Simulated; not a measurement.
# Ionic dielectric response of trigonal La₂O₃ normal to the c axis, with formal and with Born charges

In a search for insulators of high permittivity, the valences of the ions are known at once, while their Born effective charges need a calculation of the electronic response. It is therefore useful to know what is lost if the valences are used instead. We work this out for the trigonal A-type phase of La₂O₃, with the field normal to the c axis. All directions in that plane are equivalent for the dielectric constant.

## From moving ions to a dielectric constant

Let atom $\kappa$ shift by $u_\kappa$ along the field, in the same way in every cell. For small shifts the forces are linear in the displacements (the harmonic approximation), and so is the dipole, $Z_\kappa e\,u_\kappa$. Then

$$M_\kappa\ddot u_\kappa=-\sum_{\kappa'}C_{\kappa\kappa'}u_{\kappa'}+Z_\kappa eE .$$

Here $E$ is the macroscopic field, and the force constants $C$ hold at $E=0$, so the frequencies that belong to them are the transverse ones. In normal mode $j$ the shifts are $u_\kappa=e_{\kappa j}Q_j/\sqrt{M_\kappa}$, where $e_{\kappa j}$, with indices, is a component of the unit eigenvector and $e$ alone is the elementary charge. The equations separate into

$$\ddot Q_j=-\omega_j^2Q_j+p_j\,eE,\qquad p_j=\sum_\kappa\frac{Z_\kappa e_{\kappa j}}{\sqrt{M_\kappa}} .$$

A static field drives the mode to $Q_j=p_j eE/\omega_j^2$. The polarization is $P=(e/\Omega)\sum_j p_jQ_j$, and division by $\varepsilon_0E$ gives

$$\Delta\varepsilon=\frac{e^2}{\varepsilon_0\Omega}\sum_j\frac{p_j^2}{\omega_j^2},$$

with $p_j$ counted in $e/\sqrt{\mathrm u}$.

The choice of $Z_\kappa$ remains. A point ion that moves rigidly carries its static charge, here taken as the formal valence. In a real crystal, charge also flows along the bonds as they stretch, and the electron clouds deform. The Born charge counts the whole dipole made per unit shift.

## The crystal and its polar modes

| quantity | symbol | value | unit | origin |
| --- | --- | --- | --- | --- |
| volume of the primitive cell | $\Omega$ | 81.293 | Å³ | computed [1] |
| electronic dielectric constant along this axis | $\varepsilon_\infty$ | 4.835 | – | computed [1] |
| transverse frequency of polar mode 1 | $\omega_1$ | 184.3 | cm⁻¹ | computed [1] |
| transverse frequency of polar mode 2 | $\omega_2$ | 356.1 | cm⁻¹ | computed [1] |

[1] Computed: unnamed code, DFT PBE+D3(BJ), scalar-relativistic, plane waves, PAW; PAW set soft_1.

Constants: $e$ = 1.6022×10⁻¹⁹ C; $u$ = 1.6605×10⁻²⁷ kg; $e^2/4\pi\varepsilon_0$ = 14.4 eV Å; $c$ = 2.9979×10⁸ m/s.

The frequencies, eigenvectors and Born charges were computed by linear response with the settings below.

The runs behind the computed values (settings):

| task | program | k mesh | cutoff | occupations | volume an atom (Å³) | gap on the mesh (eV) |
| --- | --- | --- | --- | --- | --- | --- |
| phonons by linear response | unnamed code | 6×6×4 | 420 eV | fixed | 16.259 | 3.85 |

Two polar modes respond to a field along the chosen axis.

Atoms of the cell: mass (tabulated), formal charge (formal valence), Born charge along the axis, and the component along the axis of each mode's unit eigenvector of the mass-weighted matrix (computed: unnamed code, DFT PBE+D3(BJ), scalar-relativistic, plane waves, PAW; PAW set soft_1):

| atom | mass (u) | formal charge | Born charge | e, mode 1 | e, mode 2 |
| --- | --- | --- | --- | --- | --- |
| La | 138.9 | 3 | 4.230 | 0.214 | 0.167 |
| La | 138.9 | 3 | 4.230 | 0.214 | 0.167 |
| O | 16.00 | −2 | −2.870 | −0.169 | −0.650 |
| O | 16.00 | −2 | −2.870 | −0.169 | −0.650 |
| O | 16.00 | −2 | −2.721 | −0.923 | 0.316 |

The first two oxygen atoms are equivalent by symmetry; the third occupies a site of its own. The Born charges add up to −0.001, which is zero within their rounding, so a rigid translation of the crystal makes no dipole. The formal charges add up to zero exactly.

In mode 1 lanthanum moves against all the oxygen, and the third oxygen moves most. In mode 2 that oxygen moves with lanthanum, against the other two, and so takes something away from the mode charge.

## The common factor

With frequencies written as wavenumbers, the constants combine into

$$K=\frac{e^2}{\varepsilon_0\,\mathrm u\,\text{Å}^3(2\pi c)^2}
=\frac{4\pi\times14.4\times1.6022\times10^{-19}}{1.6605\times10^{-27}\times10^{-20}\,\left(2\pi\times2.9979\times10^{8}\times100\right)^2}$$

$$K=4.9210\times10^{7}\ \mathrm{cm^{-2}\,Å^3\,u}/e^2 .$$

The factor $1.6022\times10^{-19}$ turns eV into J, $10^{-20}$ turns Å² into m², and 100 turns m/s into cm/s. Division by the cell volume of 81.293 Å³ gives $K/\Omega=6.053\times10^{5}$ in cm⁻² u/$e^2$.

## Formal charges

$$p_1^{\rm f}=\frac{2\times3\times0.214}{\sqrt{138.9}}+\frac{2\times2\times0.169}{\sqrt{16.00}}+\frac{2\times0.923}{\sqrt{16.00}}=0.739\ e/\sqrt{\mathrm u}$$

$$p_2^{\rm f}=\frac{2\times3\times0.167}{\sqrt{138.9}}+\frac{2\times2\times0.650}{\sqrt{16.00}}-\frac{2\times0.316}{\sqrt{16.00}}=0.577\ e/\sqrt{\mathrm u}$$

$$\Delta\varepsilon^{\rm f}=6.053\times10^{5}\left(\frac{0.739^2}{184.3^2}+\frac{0.577^2}{356.1^2}\right)$$

$$\Delta\varepsilon^{\rm f}=6.053\times10^{5}\left(1.608\times10^{-5}+2.625\times10^{-6}\right)=11.3$$

## Born charges

$$p_1^{\rm b}=\frac{2\times4.230\times0.214}{\sqrt{138.9}}+\frac{2\times2.870\times0.169}{\sqrt{16.00}}+\frac{2.721\times0.923}{\sqrt{16.00}}=1.02\ e/\sqrt{\mathrm u}$$

$$p_2^{\rm b}=\frac{2\times4.230\times0.167}{\sqrt{138.9}}+\frac{2\times2.870\times0.650}{\sqrt{16.00}}-\frac{2.721\times0.316}{\sqrt{16.00}}=0.838\ e/\sqrt{\mathrm u}$$

$$\Delta\varepsilon^{\rm b}=6.053\times10^{5}\left(\frac{1.02^2}{184.3^2}+\frac{0.838^2}{356.1^2}\right)$$

$$\Delta\varepsilon^{\rm b}=6.053\times10^{5}\left(3.063\times10^{-5}+5.538\times10^{-6}\right)=21.9$$

Mode 1 contributes about 85 per cent of this, because it has both the larger charge and the lower frequency. With the electronic part added, the static dielectric constant is

$$\varepsilon_s=\varepsilon_\infty+\Delta\varepsilon^{\rm b}=4.835+21.9=26.7 .$$

## What the valences miss

| quantity | model | reference value | unit | model less reference |
| --- | --- | --- | --- | --- |
| ionic part with formal charges, against the relaxed-ion response of the full calculation | 11.3 | 22.0 (a) | – | −10.7 (−49 %) |
| ionic part with Born charges, against the same | 21.9 | 22.0 (a) | – | −0.10 (−0.5 %) |

(a) Full calculation, as in [1].

The reference is the relaxed-ion response from the same PBE+D3(BJ) calculation. It sums the same expression over the same modes, so its agreement with the Born-charge result confirms the hand arithmetic and says nothing about the accuracy of the functional.

Formal charges give only about half the ionic response. Since frequencies and eigenvectors are the same in both estimates, the shortfall comes entirely from the charges. The Born charge exceeds the valence by a factor of 1.41 for lanthanum and by similar factors for oxygen, and the response goes as the square of the charge, which makes a factor of about two. The excess cannot be static charge, because lanthanum has only three valence electrons to give. It is the dipole that the electrons add while the ions move.

For this oxide, then, valences show that the ionic part is large, but they are too crude for choosing a dielectric. Even the value of 11.3 is not that of a true point-ion crystal, which would have force constants and frequencies of its own.

## Limits and the next calculation

The harmonic formula fails where a polar mode is so soft that its restoring force is no longer linear. The modes here are well away from that limit, but the lattice is treated as static. Warming expands the crystal, which usually lowers the polar frequencies and raises $\Delta\varepsilon$. Holding the cell fixed does no harm to the linear response: the crystal has an inversion centre and is therefore not piezoelectric.

The next step would be a linear-response calculation with a hybrid functional, at the structure relaxed with it. PBE gaps are usually too small, so the electrons follow the ions and the field too readily. We therefore expect a smaller $\varepsilon_\infty$ and slightly smaller Born charges. The ionic part also depends on how the frequencies shift, and since it goes as $1/\omega^2$, a small shift counts twice in per cent.

Wall times in the study that this comes from, which may hold more runs than are used here (PBE+D3(BJ), La2O3, 5 atoms, k-mesh 6×6×4, cutoff 420 eV), all on 4 threads of Arm Neoverse V1, shared host:

| run | runs | wall time |
| --- | --- | --- |
| cell relaxation | 2 | 5 to 8.1 s each |
| DFPT phonons | 1 | 77 s |

[Starting structures of one or more of these runs were taken from the Materials Project.]
